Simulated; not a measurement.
# Tuning the hybrid under G0W0: Si3N4 (P6_3/m), part 2 of 2

Aim: G0W0 for Si3N4 (P6_3/m) as the exact-exchange fraction of the start is raised.

G0W0 on a series of starts, plane waves, PAW. Known limits of the many-body steps: not at the basis limit; coarse k mesh.

So far. Step 5 (Start PBE with 40 % exact exchange): Against the run with 3×3×4 mesh, 607 empty bands, screening to 150 eV, PAW set soft_1 files on PBE with 35 % exact exchange, the gap moves by +0.14 eV, while the start moved by +0.46 eV.

In doubt: masses and optical values from hybrid runs of this build are listed as unsure, which bears on the screening that GW takes from such a start.

### Step 6. Start PBE with 50 % exact exchange

This step: G0W0 on PBE with a share 0.5 of exact exchange, plane waves, PAW; PAW set soft_1.

input.yaml reads:

```yaml
crystal:
  lattice:
    - [7.6044, 0.0, 0.0]
    - [-3.8022, 6.5856035805, 0.0]
    - [0.0, 0.0, 2.9063]
  atoms:
    - { symbol: Si, position: [0.768477, 0.174557, 0.25] }
    - { symbol: Si, position: [0.59392, 0.768477, 0.75] }
    - { symbol: Si, position: [0.825443, 0.59392, 0.25] }
    - { symbol: Si, position: [0.231523, 0.825443, 0.75] }
    - { symbol: Si, position: [0.40608, 0.231523, 0.25] }
    - { symbol: Si, position: [0.174557, 0.40608, 0.75] }
    - { symbol: "N", position: [0.0305, 0.33024, 0.25] }
    - { symbol: "N", position: [0.70026, 0.0305, 0.75] }
    - { symbol: "N", position: [0.66976, 0.70026, 0.25] }
    - { symbol: "N", position: [0.9695, 0.66976, 0.75] }
    - { symbol: "N", position: [0.29974, 0.9695, 0.25] }
    - { symbol: "N", position: [0.33024, 0.29974, 0.75] }
    - { symbol: "N", position: [0.6666666667, 0.3333333333, 0.25] }
    - { symbol: "N", position: [0.3333333333, 0.6666666667, 0.75] }
kpoints:
  mp_grid: { grid: [3, 3, 4] }
hamiltonian:
  xc: { exchange: pbe, correlation: pbe, exx: { coeff: 0.5 } }
  pseudopotentials: { kind: paw, paw: { folder: soft_1 } }
scf:
  occupations: { method: fixed }
gw:
  n_empty_bands: 607
  ecut_chi: 150.0
  qp_bands: [v4, c4]
  qp_kpoints: band_edges
  screening: { model: contour_deformation }
```

Run with:

```bash
> dft run input.yaml --threads 2 --pin off --max-ram 73728MiB --backend cuda --events-out ev --progress --plain --runs-dir out --devices 1 --max-vram 13GiB
```

Numbers of over 12 decimals in the logs are rounded to 6 here.

The log of the run:

```text
GPUs: using 1 of 1 available (devices: 1).
[...]
GPU FFT provider: cuFFT
GPU libraries: cuBLAS 13.8.2, cuFFT 12.4.0, cuSOLVER 12.3.4
Crystal: 14 atoms, lattice volume = 145.546 Å³
Basis set: ecut = 420 eV, 2823 PW (Γ)
Bands: 46, of which v1, the nominal top of the filled ones, is band 32 counted from 1 (31 counted from 0)
Symmetry: 12 space group operations
[...]
k-points: 9 of 36
[...]
0    35     15.1076    -7.6180    -3.9033   -11.2295  0.8773    14.8160    14.8157  root
     0    36     15.1076    -7.6180    -3.9033   -11.2295  0.8773    14.8160    14.8157  root
[...]
8    33     15.1698    -7.2653    -3.8857   -10.8273  0.8784    14.8464    14.8460  root
     8    34     15.1698    -7.2653    -3.8857   -10.8273  0.8784    14.8464    14.8460  root
     8    35     15.9108    -5.9702    -3.7769    -9.3511  0.8819    15.5154    15.5148  root
     8    36     15.9108    -5.9702    -3.7769    -9.3511  0.8819    15.5154    15.5148  root
[key lines of the parts left out:]
Free energy (F): -6912.185799 eV
Fermi energy:    5.533555 eV
```

Run time: 66 s. Hardware: 1 × NVIDIA H100 80GB HBM3 (shared by 6 runs) with 2 threads of AMD EPYC 7R13 (Zen 3), shared host; peak memory 2.2 GiB.

This step gave:

```yaml
bands_summed: 639
rpa_eps_infinity_on_this_mesh_eigenvalues: 2.815, 2.815, 2.935
plane_waves_in_the_screening_matrix: 611
g0w0_gap_on_the_mesh: 7.682 eV
k_of_the_valence_top: 0, 0, 0.25
k_of_the_conduction_bottom: 0, 0, 0
starting_gap_on_the_mesh: 8.895 eV
least_direct_g0w0_gap_on_the_computed_points: 7.828 eV
```

Against the run with 3×3×4 mesh, 607 empty bands, screening to 150 eV, PAW set soft_1 files on PBE with 40 % exact exchange, the gap moves by +0.27 eV, while the start moved by +0.92 eV.

### Step 7. Start PBE with 75 % exact exchange

This step: G0W0 on PBE with a share 0.75 of exact exchange, plane waves, PAW; PAW set soft_1.

Edit input.yaml of step 6 so:

```diff
@@ -23,3 +23,3 @@
 hamiltonian:
-  xc: { exchange: pbe, correlation: pbe, exx: { coeff: 0.5 } }
+  xc: { exchange: pbe, correlation: pbe, exx: { coeff: 0.75 } }
   pseudopotentials: { kind: paw, paw: { folder: soft_1 } }
```

The log of the run:

```text
GPUs: using 1 of 1 available (devices: 1).
[...]
GPU FFT provider: cuFFT
GPU libraries: cuBLAS 13.8.2, cuFFT 12.4.0, cuSOLVER 12.3.4
Crystal: 14 atoms, lattice volume = 145.546 Å³
Basis set: ecut = 420 eV, 2823 PW (Γ)
Bands: 46, of which v1, the nominal top of the filled ones, is band 32 counted from 1 (31 counted from 0)
Symmetry: 12 space group operations
[...]
k-points: 9 of 36
[...]
0    35     16.0787    -7.3980    -3.6343   -10.0805  0.8946    15.1292    15.1269  root
     0    36     16.0787    -7.3980    -3.6343   -10.0805  0.8946    15.1292    15.1269  root
[...]
8    33     16.0947    -6.9708    -3.6250    -9.6516  0.8955    15.1527    15.1505  root
     8    34     16.0947    -6.9708    -3.6250    -9.6516  0.8955    15.1527    15.1505  root
     8    35     16.7695    -5.5725    -3.4937    -8.0991  0.8993    15.8048    15.8025  root
     8    36     16.7695    -5.5725    -3.4937    -8.0991  0.8993    15.8048    15.8025  root
[key lines of the parts left out:]
Free energy (F): -6918.111907 eV
Fermi energy:    4.115817 eV
```

The job ended after 61 s (1 × NVIDIA H100 80GB HBM3 (shared by 6 runs) with 2 threads; peak memory 2.2 GiB).

This step gave:

* bands summed: 639
* RPA ε∞ on this mesh (eigenvalues): 2.505, 2.505, 2.593
* plane waves in the screening matrix: 611
* G0W0 gap on the mesh: 8.296 eV
* k of the valence top: 0, 0, 0.25
* k of the conduction bottom: 0, 0, 0
* starting gap on the mesh: 11.22 eV
* least direct G0W0 gap on the computed points: 8.434 eV

Against the run with 3×3×4 mesh, 607 empty bands, screening to 150 eV, PAW set soft_1 files on PBE with 50 % exact exchange, the gap moves by +0.61 eV, while the start moved by +2.33 eV.

### Step 8. Start Hartree-Fock

This step: G0W0 on Hartree-Fock, plane waves, PAW; PAW set soft_1.

Edit input.yaml of step 7 so:

```diff
@@ -23,3 +23,3 @@
 hamiltonian:
-  xc: { exchange: pbe, correlation: pbe, exx: { coeff: 0.75 } }
+  xc: hf
   pseudopotentials: { kind: paw, paw: { folder: soft_1 } }
```

The log of the run:

```text
GPUs: using 1 of 1 available (devices: 1).
[...]
GPU FFT provider: cuFFT
GPU libraries: cuBLAS 13.8.2, cuFFT 12.4.0, cuSOLVER 12.3.4
Crystal: 14 atoms, lattice volume = 145.546 Å³
Basis set: ecut = 420 eV, 2823 PW (Γ)
Bands: 46, of which v1, the nominal top of the filled ones, is band 32 counted from 1 (31 counted from 0)
Symmetry: 12 space group operations
[...]
k-points: 9 of 36
[...]
0    35     18.7989    -7.1701    -3.2387    -7.2006  0.9096    15.6093    15.5907  root
     0    36     18.7989    -7.1701    -3.2387    -7.2006  0.9096    15.6093    15.5907  root
[...]
8    33     18.8192    -6.6876    -3.2330    -6.6959  0.9104    15.6131    15.5945  root
     8    34     18.8192    -6.6876    -3.2330    -6.6959  0.9104    15.6131    15.5945  root
     8    35     19.3058    -5.0184    -3.0609    -5.0294  0.9154    16.2724    16.2559  root
     8    36     19.3058    -5.0184    -3.0609    -5.0294  0.9154    16.2724    16.2559  root
[key lines of the parts left out:]
Free energy (F): -6779.993085 eV
Fermi energy:    4.105547 eV
```

The job ended after 67 s (1 × NVIDIA H100 80GB HBM3 (shared by 6 runs) with 2 threads; peak memory 2.2 GiB; 78 s of CPU time).

Numbers from this step:

- bands summed: 639
- RPA ε∞ on this mesh (eigenvalues): 2.242, 2.242, 2.303
- plane waves in the screening matrix: 611
- G0W0 gap on the mesh: 8.758 eV
- k of the valence top: 0, 0, 0.25
- k of the conduction bottom: 0, 0, 0
- starting gap on the mesh: 13.70 eV
- least direct G0W0 gap on the computed points: 8.902 eV

Against the run with 3×3×4 mesh, 607 empty bands, screening to 150 eV, PAW set soft_1 files on PBE with 75 % exact exchange, the gap moves by +0.46 eV, while the start moved by +2.48 eV.

### Step 9. The series

All with 3×3×4 mesh, 607 empty bands, screening to 150 eV, PAW set soft_1 files. The hybrids mix exact exchange into PBE; the row at zero is PBE, and that at one is Hartree-Fock, without correlation. Times are wall times on 1 × NVIDIA H100 80GB HBM3 (shared by 6 runs) with 2 threads of AMD EPYC 7R13 (Zen 3), shared host, good to a factor of about two.

```tsv
exact-exchange fraction	starting gap (eV)	G0W0 gap (eV)	shift (eV)	mean RPA ε∞	time
0	4.39	6.13	+1.73	4.08	26 s
0.2	6.16	6.81	+0.65	3.45	95 s
0.35	7.52	7.27	−0.25	3.11	85 s
0.4	7.98	7.41	−0.57	3.02	68 s
0.5	8.89	7.68	−1.21	2.86	66 s
0.75	11.22	8.30	−2.93	2.53	61 s
1	13.70	8.76	−4.94	2.26	67 s
```

The parts of the quasiparticle energy at the two band edges (eV; QP = start + Σx + Σc − Vxc):

```tsv
run	edge	start	Σx	Σc	Vxc	Z	QP
PBE	valence top	8.23	-21.89	3.09	-17.87	0.79	7.29
PBE	conduction bottom	12.62	-7.16	-4.52	-12.48	0.83	13.42
Hartree-Fock	valence top	4.11	-22.07	2.02	-22.05	0.89	6.12
Hartree-Fock	conduction bottom	18.03	-6.39	-3.20	-6.43	0.91	14.87
```

For a hybrid start, Vxc holds its share of exact exchange. Where G0W0 reorders the edges (Hartree-Fock), the two states listed lie further apart at the start than the starting gap.

### Step 10. Outcome

```
PBE                          : start 4.39 eV, G0W0 6.13 eV
PBE with 20 % exact exchange : start 6.16 eV, G0W0 6.81 eV
PBE with 35 % exact exchange : start 7.52 eV, G0W0 7.27 eV
PBE with 40 % exact exchange : start 7.98 eV, G0W0 7.41 eV
PBE with 50 % exact exchange : start 8.89 eV, G0W0 7.68 eV
PBE with 75 % exact exchange : start 11.22 eV, G0W0 8.30 eV
Hartree-Fock                 : start 13.70 eV, G0W0 8.76 eV
known limits                 : not at the basis limit; coarse k mesh
```

**Reading.** From 0 to 1 the starting gap changes by +9.31 eV and the G0W0 gap by +2.63 eV, while the mean ε∞ goes from 4.08 to 2.26. The correction changes sign near 0.31, where start and G0W0 agree at about 7.14 eV; one over ε∞ there is 0.31. Bands and cutoff are finite, so the gap is not at the basis limit. The miss can reach some tenths of an eV and take either sign; the mesh is an error of its own. The 3×3×4 mesh is coarse for this cell (its supercell is 12 Å along the shortest edge). The RPA ε∞ on it, from the PBE start, is 3.99 and 4.26; such meshes misread the long-range screening, most where the gap is narrow. The program warns that the mesh is coarse for exact exchange, which bears on the hybrid start's gap.

[Paths, hosts, dates, memory and timing lines, banners, echoed tables and standing remarks are left out of the program output.]

[Logs are printed without paths, hosts, clocks, repeated set-up lines and the standing remarks that a program may print on its own settings, such as how far it seeks lower states.]

[Runs of the session that timed out or met a known fault of the program may be left out.]

[Cells called generated may have been cut or substituted from an entry of the Crystallography Open Database or the Materials Project.]

[Hosts, paths, dates, database ids (printed as entryN), source tags and the programs' standing remarks are cut or masked in the printed files.]
